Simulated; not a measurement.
# Sn2SbS2I3 (Cmcm): band gap by G0W0 on LDA

How far does one-shot GW move the LDA gap of Sn2SbS2I3 (Cmcm)?

Method: LDA, then G0W0 on it, plane waves, PAW.

This is a report of a sequence of runs, with most program output left out.

### 1. Starting point

It takes space group Cmcm (No. 63, orthorhombic). Conventional cell: a = 4.349 Å, b = 14.465 Å, c = 16.048 Å, α = 90.00°, β = 90.00°, γ = 90.00°. Nearest to Sn lie 3 S at 2.62 to 2.78 Å and 2 I at 3.42 Å. Sb has 2 S at 2.81 Å and 6 I at 3.03 to 3.49 Å nearest. Nearest to S lie 3 Sn at 2.62 to 2.78 Å and 1 Sb at 2.81 Å. Nearest to I lie 2 Sn at 3.42 Å and 2 Sb at 3.49 Å. Nearest to I lie 2 Sb at 3.03 Å. Farther neighbours and most contacts between anions are not listed.

The cell and positions are those that the Materials Project relaxed with its own functionals (PBE, PBE+U or r2SCAN), kept fixed. Spin-orbit coupling is left out unless a step names it. The default PAW set here is soft_2. Its files were made with PBE.

### 2. Bands along the symmetry lines

Levels along a band path and on the mesh show where this functional puts the band edges.

This step: DFT, LDA, plane waves, PAW.

Contents of input.yaml:

```yaml
crystal:
  lattice:
    - [2.174357, -7.232554, 0.0]
    - [2.174357, 7.232554, 0.0]
    - [0.0, 0.0, 16.047896]
  atoms:
    - { symbol: Sn, position: [0.866762, 0.133238, 0.479299] }
    - { symbol: Sn, position: [0.133238, 0.866762, 0.979299] }
    - { symbol: Sn, position: [0.133238, 0.866762, 0.520701] }
    - { symbol: Sn, position: [0.866762, 0.133238, 0.020701] }
    - { symbol: Sb, position: [0.795872, 0.204128, 0.75] }
    - { symbol: Sb, position: [0.204128, 0.795872, 0.25] }
    - { symbol: S, position: [0.271246, 0.728754, 0.085388] }
    - { symbol: S, position: [0.271246, 0.728754, 0.414612] }
    - { symbol: S, position: [0.728754, 0.271246, 0.585388] }
    - { symbol: S, position: [0.728754, 0.271246, 0.914612] }
    - { symbol: I, position: [0.567315, 0.432685, 0.132419] }
    - { symbol: I, position: [0.432685, 0.567315, 0.632419] }
    - { symbol: I, position: [0.850178, 0.149822, 0.25] }
    - { symbol: I, position: [0.432685, 0.567315, 0.867581] }
    - { symbol: I, position: [0.567315, 0.432685, 0.367581] }
    - { symbol: I, position: [0.149822, 0.850178, 0.75] }
kpoints:
  mp_grid: { grid: [6, 6, 2] }
  band_path:
    path:
      - [[0.0, 0.0, 0.0], [-0.5, 0.5, 0.0], [-0.27259531, 0.72740469, 0.0]]
      - [[0.27259531, 0.27259531, 0.0], [0.0, 0.0, 0.0], [0.0, 0.0, 0.5], [0.27259531, 0.27259531, 0.5]]
      - [[-0.27259531, 0.72740469, 0.5], [-0.5, 0.5, 0.5], [-0.5, 0.5, 0.0]]
      - [[0.0, 0.0, 0.0], [0.0, 0.5, 0.0], [0.0, 0.5, 0.5], [0.0, 0.0, 0.5], [-0.5, 0.5, 0.5]]
    npoints: 10
hamiltonian:
  xc: lda
scf:
  occupations: { method: fermi_dirac, width: 0.02 }
  n_extra_bands: 9
output:
  eigenvalues: true
```

The run is started by

```
$ dft run input.yaml --threads 16 --pin off --max-ram 82944MiB --backend cuda --events-out ev --progress --plain --runs-dir out --devices 1 --max-vram 78GiB
```

Wall time 5.9 s (1 × NVIDIA GB200 (shared by 2 runs) with 16 threads of Arm Neoverse V2, shared host); peak memory 1.3 GiB.

Numbers from this step:

```yaml
filled_bands: 106
gap: 0.5614 eV
valence_top_at: k = (-0.450, 0.450, 0.000)
conduction_bottom_at: Y
least_direct_gap: 0.5615 eV
```

Over mesh and path the gap is 0.561 eV, from k = (-0.450, 0.450, 0.000) to k = (-0.500, 0.500, 0.000), and equal within 1 meV to the least direct gap at k = (-0.500, 0.500, 0.000).

Electronic bands along the path, in eV, zero at the top of the highest nominally filled band:

```
     point  band 103  band 104  band 105  band 106  band 107  band 108  band 109  band 110
         Γ     -0.58     -0.43     -0.22     -0.18      0.86      1.30      1.36      1.42
   halfway     -0.62     -0.40     -0.31     -0.05      0.89      1.03      1.20      1.35
         Y     -0.54     -0.45     -0.36      0.00      0.56      1.03      1.06      1.22
   halfway     -0.84     -0.68     -0.54     -0.38      1.37      1.52      1.58      1.77
        C0     -0.77     -0.75     -0.73     -0.57      1.36      1.55      1.80      1.81
jump to Σ0     -0.77     -0.75     -0.73     -0.57      1.36      1.55      1.80      1.81
   halfway     -0.66     -0.24     -0.20     -0.17      1.11      1.20      1.52      1.70
         Γ     -0.58     -0.43     -0.22     -0.18      0.86      1.30      1.36      1.42
   halfway     -0.63     -0.55     -0.20     -0.17      0.96      1.30      1.37      1.41
         Z     -0.66     -0.66     -0.18     -0.18      1.16      1.16      1.39      1.39
   halfway     -0.38     -0.38     -0.27     -0.27      1.21      1.21      1.65      1.65
        A0     -0.86     -0.86     -0.62     -0.62      1.62      1.62      1.71      1.71
jump to E0     -0.86     -0.86     -0.62     -0.62      1.62      1.62      1.71      1.71
   halfway     -0.79     -0.79     -0.38     -0.38      1.42      1.42      1.66      1.66
         T     -0.50     -0.50     -0.13     -0.13      0.71      0.71      1.13      1.13
   halfway     -0.52     -0.48     -0.27     -0.04      0.60      0.90      1.08      1.20
         Y     -0.54     -0.45     -0.36      0.00      0.56      1.03      1.06      1.22
 jump to Γ     -0.58     -0.43     -0.22     -0.18      0.86      1.30      1.36      1.42
   halfway     -0.71     -0.29     -0.26     -0.19      1.04      1.33      1.61      1.66
         S     -0.68     -0.63     -0.57     -0.49      1.42      1.52      1.53      1.75
   halfway     -0.68     -0.64     -0.54     -0.49      1.47      1.50      1.54      1.70
         R     -0.75     -0.75     -0.46     -0.46      1.49      1.49      1.62      1.62
   halfway     -0.44     -0.44     -0.29     -0.29      1.25      1.25      1.65      1.65
         Z     -0.66     -0.66     -0.18     -0.18      1.16      1.16      1.39      1.39
   halfway     -0.63     -0.63     -0.14     -0.14      1.01      1.01      1.27      1.27
         T     -0.50     -0.50     -0.13     -0.13      0.71      0.71      1.13      1.13
```

### 3. G0W0 on the 4×4×2 mesh

G0W0 replaces the xc potential by a self-energy built once from the orbitals of the start. Levels are corrected in the window of bands that the input names, at points of the mesh.

This step: G0W0 on LDA, plane waves, PAW.

Edit input.yaml of step 2 so:

```diff
@@ -23,16 +23,13 @@
 kpoints:
-  mp_grid: { grid: [6, 6, 2] }
-  band_path:
-    path:
-      - [[0.0, 0.0, 0.0], [-0.5, 0.5, 0.0], [-0.27259531, 0.72740469, 0.0]]
-      - [[0.27259531, 0.27259531, 0.0], [0.0, 0.0, 0.0], [0.0, 0.0, 0.5], [0.27259531, 0.27259531, 0.5]]
-      - [[-0.27259531, 0.72740469, 0.5], [-0.5, 0.5, 0.5], [-0.5, 0.5, 0.0]]
-      - [[0.0, 0.0, 0.0], [0.0, 0.5, 0.0], [0.0, 0.5, 0.5], [0.0, 0.0, 0.5], [-0.5, 0.5, 0.5]]
-    npoints: 10
+  mp_grid: { grid: [4, 4, 2] }
 hamiltonian:
   xc: lda
+  pseudopotentials: { kind: paw, source: dft }
 scf:
-  occupations: { method: fermi_dirac, width: 0.02 }
-  n_extra_bands: 9
-output:
-  eigenvalues: true
+  occupations: { method: fixed }
+gw:
+  n_empty_bands: 1506
+  ecut_chi: 120.0
+  qp_bands: [v4, c4]
+  qp_kpoints: band_edges
+  screening: { model: contour_deformation }
```

Elapsed: 5.1 min, on 1 × NVIDIA GB200 (shared by 2 runs) with 16 threads; peak memory 15 GiB.

Numbers from this step:

* bands summed: 1634
* RPA ε∞ on this mesh (eigenvalues): 9.374, 13.08, 13.11
* plane waves in the screening matrix: 1511
* q-points in the mesh: 32
* G0W0 gap over the corrected points: 1.106 eV
* k of the valence top: -0.5, -0.5, 0
* k of the conduction bottom: -0.5, -0.5, 0
* starting gap on the mesh: 0.5611 eV
* Z at the valence top: 0.7323
* Z at the conduction bottom: 0.7586
* least direct G0W0 gap over the corrected points: 1.106 eV

Over 12 of 14 irreducible mesh points the G0W0 gap is 1.106 eV, direct, at k = (-0.500, -0.500, 0.000). The LDA gap of this run on the mesh is 0.561 eV. The two states that bound the G0W0 gap lie that far apart at the start, so the correction of the gap is 1.106 − 0.561 = +0.545 eV. The start of this run differs from the step before in mesh (6×6×2 and 4×4×2), files (soft_2 PAW and hard PAW) and plane-wave cutoff (420 eV and 640 eV). The program's warnings for this run: eigensolver not converged; metallic iterate.

Labels follow the order of the start: v1 is the top filled band, c1 the lowest empty one; levels that stay degenerate share a row, the window can cut a multiplet, doubted levels are not marked in this list, bands outside the window were not corrected, and the list may be a part of the corrected levels. Levels before and after the correction, in eV, zero at the valence-band top of each column:

```
           conduction bottom  valence top
Kohn-Sham               0.56         0.00
     G0W0               1.11         0.00
```

```
                      level  occupation  energy (eV)
Kohn-Sham  (-0.5 -0.5 0) v4           2       -0.543
Kohn-Sham  (-0.5 -0.5 0) v3           2       -0.450
Kohn-Sham  (-0.5 -0.5 0) v2           2       -0.362
Kohn-Sham  (-0.5 -0.5 0) v1           2        0.000
Kohn-Sham  (-0.5 -0.5 0) c1           0        0.561
Kohn-Sham  (-0.5 -0.5 0) c2           0        1.027
Kohn-Sham  (-0.5 -0.5 0) c3           0        1.055
Kohn-Sham  (-0.5 -0.5 0) c4           0        1.224
     G0W0  (-0.5 -0.5 0) v4           2       -0.535
     G0W0  (-0.5 -0.5 0) v3           2       -0.496
     G0W0  (-0.5 -0.5 0) v2           2       -0.362
     G0W0  (-0.5 -0.5 0) v1           2        0.000
     G0W0  (-0.5 -0.5 0) c1           0        1.106
     G0W0  (-0.5 -0.5 0) c2           0        1.583
     G0W0  (-0.5 -0.5 0) c3           0        1.605
     G0W0  (-0.5 -0.5 0) c4           0        1.776
```

The parts of the quasiparticle energy for the two states that bound the G0W0 gap, in eV on the run's own scale (QP = start + Σx + Σc − Vxc, with Σc at the quasiparticle energy):

```
             edge                        k  band  start       Σx      Σc      Vxc      Z     QP
      valence top  (-0.500, -0.500, 0.000)   128  7.257  −16.525   1.147  −15.118  0.732  6.997
conduction bottom  (-0.500, -0.500, 0.000)   129  7.819   −9.451  −3.188  −12.925  0.759  8.104
```

### 4. Spin-orbit coupling in LDA

This run has two-component orbitals with spin-orbit coupling.

This step: DFT, LDA with spin-orbit coupling, plane waves, PAW.

Edit input.yaml of step 3 so:

```diff
@@ -23,13 +23,24 @@
 kpoints:
-  mp_grid: { grid: [4, 4, 2] }
+  mp_grid: { grid: [6, 6, 2] }
+  band_path:
+    path:
+      - [0.0, 0.0, 0.0]
+      - [-0.5, 0.5, 0.0]
+      - [-0.27259531, 0.72740469, 0.0]
+      - [0.27259531, 0.27259531, 0.0]
+      - [0.0, 0.0, 0.5]
+      - [0.27259531, 0.27259531, 0.5]
+      - [-0.27259531, 0.72740469, 0.5]
+      - [-0.5, 0.5, 0.5]
+      - [-0.45, 0.45, 0.0]
+    npoints: 1
 hamiltonian:
   xc: lda
-  pseudopotentials: { kind: paw, source: dft }
 scf:
-  occupations: { method: fixed }
-gw:
-  n_empty_bands: 1506
-  ecut_chi: 120.0
-  qp_bands: [v4, c4]
-  qp_kpoints: band_edges
-  screening: { model: contour_deformation }
+  occupations: { method: fermi_dirac, width: 0.02 }
+  n_extra_bands: 18
+magnetization:
+  noncollinear: true
+  spin_orbit: true
+output:
+  eigenvalues: true
```

Wall time 15 s (1 × NVIDIA GB200 (shared by 2 runs) with 16 threads); peak memory 2.2 GiB.

This step gave:

```yaml
gap: 0.4471 eV
valence_top_at: Y
conduction_bottom_at: Y
least_direct_gap: 0.4471 eV
```

Over mesh and listed points the gap is 0.447 eV, direct, at k = (-0.500, 0.500, 0.000). LDA+SOC against LDA: 0.447 − 0.561 = −0.114 eV. Mesh, set of files and cutoff are the same, but the valence top lies at another k point, so this need not be the shift of one pair of states. The spin-orbit run sees mesh and listed points alone, so its gap is an upper bound: the coupling can move an edge off these points, and the change over the zone, its sign included where it is small, is not known.

### 5. The runs together

Each gap is the least one over the points named; times are wall times on shared hosts, not benchmarks. A G0W0 time includes the run's own self-consistent start. Runs with listed points see these and the mesh alone, so an edge that moves elsewhere is missed. Rows marked * are further runs, not shown as steps, whose inputs differ from the G0W0 step on the same start in the columns given; solver thresholds can differ too. Symmetry makes (-0.500, 0.500, 0.000) and (-0.500, -0.500, 0.000) one point.

```
    level   mesh       files, cutoff  bands summed, screening                            points  gap (eV)              valence top        conduction bottom  least direct gap (eV)     time
      LDA  6×6×2  soft_2 PAW, 420 eV                        -                     mesh and path     0.561   (-0.450, 0.450, 0.000)   (-0.500, 0.500, 0.000)                  0.561    5.9 s
  LDA+SOC  6×6×2  soft_2 PAW, 420 eV                        -            mesh and listed points     0.447   (-0.500, 0.500, 0.000)   (-0.500, 0.500, 0.000)                  0.447     15 s
G0W0@LDA*  4×4×2    hard PAW, 640 eV               799, 70 eV  12 of 14 irreducible mesh points     1.046  (-0.500, -0.500, 0.000)  (-0.500, -0.500, 0.000)                  1.046  2.6 min
 G0W0@LDA  4×4×2    hard PAW, 640 eV             1634, 120 eV  12 of 14 irreducible mesh points     1.106  (-0.500, -0.500, 0.000)  (-0.500, -0.500, 0.000)                  1.106  5.1 min
G0W0@LDA*  6×6×2    hard PAW, 640 eV               799, 70 eV  21 of 26 irreducible mesh points     1.051  (-0.500, -0.500, 0.000)  (-0.500, -0.500, 0.000)                  1.051  8.3 min
```

### 6. Results

```
LDA gap over mesh and path                         : 0.561 eV, from k = (-0.450, 0.450, 0.000) to k = (-0.500, 0.500, 0.000), and equal within 1 meV to the least direct gap at k = (-0.500, 0.500, 0.000)
G0W0@LDA gap over 12 of 14 irreducible mesh points : 1.106 eV, direct, at k = (-0.500, -0.500, 0.000)
LDA+SOC gap over mesh and listed points            : 0.447 eV
GW settings                                        : 4×4×2 mesh, 1506 empty bands, screening to 120 eV, hard PAW files
known limits                                       : finite bands, screening cutoff and k mesh; no spin-orbit coupling in G0W0
```

In words: Over 12 of 14 irreducible mesh points the G0W0 gap is 1.106 eV, direct, at k = (-0.500, -0.500, 0.000). The LDA gap of this run on the mesh is 0.561 eV. The two states that bound the G0W0 gap lie that far apart at the start, so the correction of the gap is 1.106 − 0.561 = +0.545 eV. The valence state moves by 6.997 − 7.257 = −0.260 eV and the conduction state by 8.104 − 7.819 = +0.285 eV, on the run's own scale; with 799 bands the edge states move by +0.012 and +0.497 eV, so the split between the edges depends on the bands and cutoff. Over mesh and path, LDA puts the valence top at k = (-0.450, 0.450, 0.000), which is no corrected point. The start's gap on the mesh of the G0W0 run, 0.561 eV, is no wider than the 0.561 eV found there (the runs differ in mesh (6×6×2 and 4×4×2), files (soft_2 PAW and hard PAW) and plane-wave cutoff (420 eV and 640 eV)), so it is not shown that this mesh misses an edge. Levels at other points were not corrected, so a lower G0W0 gap elsewhere in the zone is not ruled out. From 799 bands and 70 eV to 1634 bands and 120 eV the gap moves by 1.106 − 1.046 = +0.060 eV; bands and screening cutoff rise together, so their parts are not told apart. Two runs can't test a law of convergence, so the limit is not known. With the 6×6×2 mesh in place of the 4×4×2 mesh and all else as in the G0W0@LDA row with 799 bands, the gap differs by 1.051 − 1.046 = +0.005 eV, and that of the start by 0.561 − 0.561 = +0.000 eV. LDA+SOC against LDA: 0.447 − 0.561 = −0.114 eV. Mesh, set of files and cutoff are the same, but the valence top lies at another k point, so this need not be the shift of one pair of states. The spin-orbit run sees mesh and listed points alone, so its gap is an upper bound: the coupling can move an edge off these points, and the change over the zone, its sign included where it is small, is not known. What spin-orbit coupling does to the G0W0 levels was not computed, so no sum with the G0W0 gap is formed. For the G0W0 step: the program's warnings for this run: eigensolver not converged; metallic iterate. For the further run with 799 bands on the 4×4×2 mesh, the program warns: metallic iterate. For the further run with 799 bands on the 6×6×2 mesh, the program warns: metallic iterate. The G0W0 runs are scalar-relativistic. G0W0 is shown with one set of atomic data (hard PAW), so the error from the files is not known here.

[Paths, hosts, dates, memory and timing lines, banners, echoed tables and standing remarks are left out of the program output.]

[Logs are printed without paths, hosts, clocks, repeated set-up lines and the standing remarks that a program may print on its own settings, such as how far it seeks lower states.]

[Runs of the session that timed out or met a known fault of the program may be left out.]

[Cells called generated may have been cut or substituted from an entry of the Crystallography Open Database or the Materials Project.]

[Hosts, paths, dates, database ids (printed as entryN), source tags and the programs' standing remarks are cut or masked in the printed files.]

[Where an RPA ε∞ is given, it is that of the G0W0 mesh and is not shown converged in it. Names of k-points follow the symmetry that the program found, which can be lower than the space group named. Band edges on a path are those of the sampled points; other points can move an edge, and change direct to indirect where valleys lie close.]

[Hybrid gaps are those of their k-mesh and are not shown converged in it.]
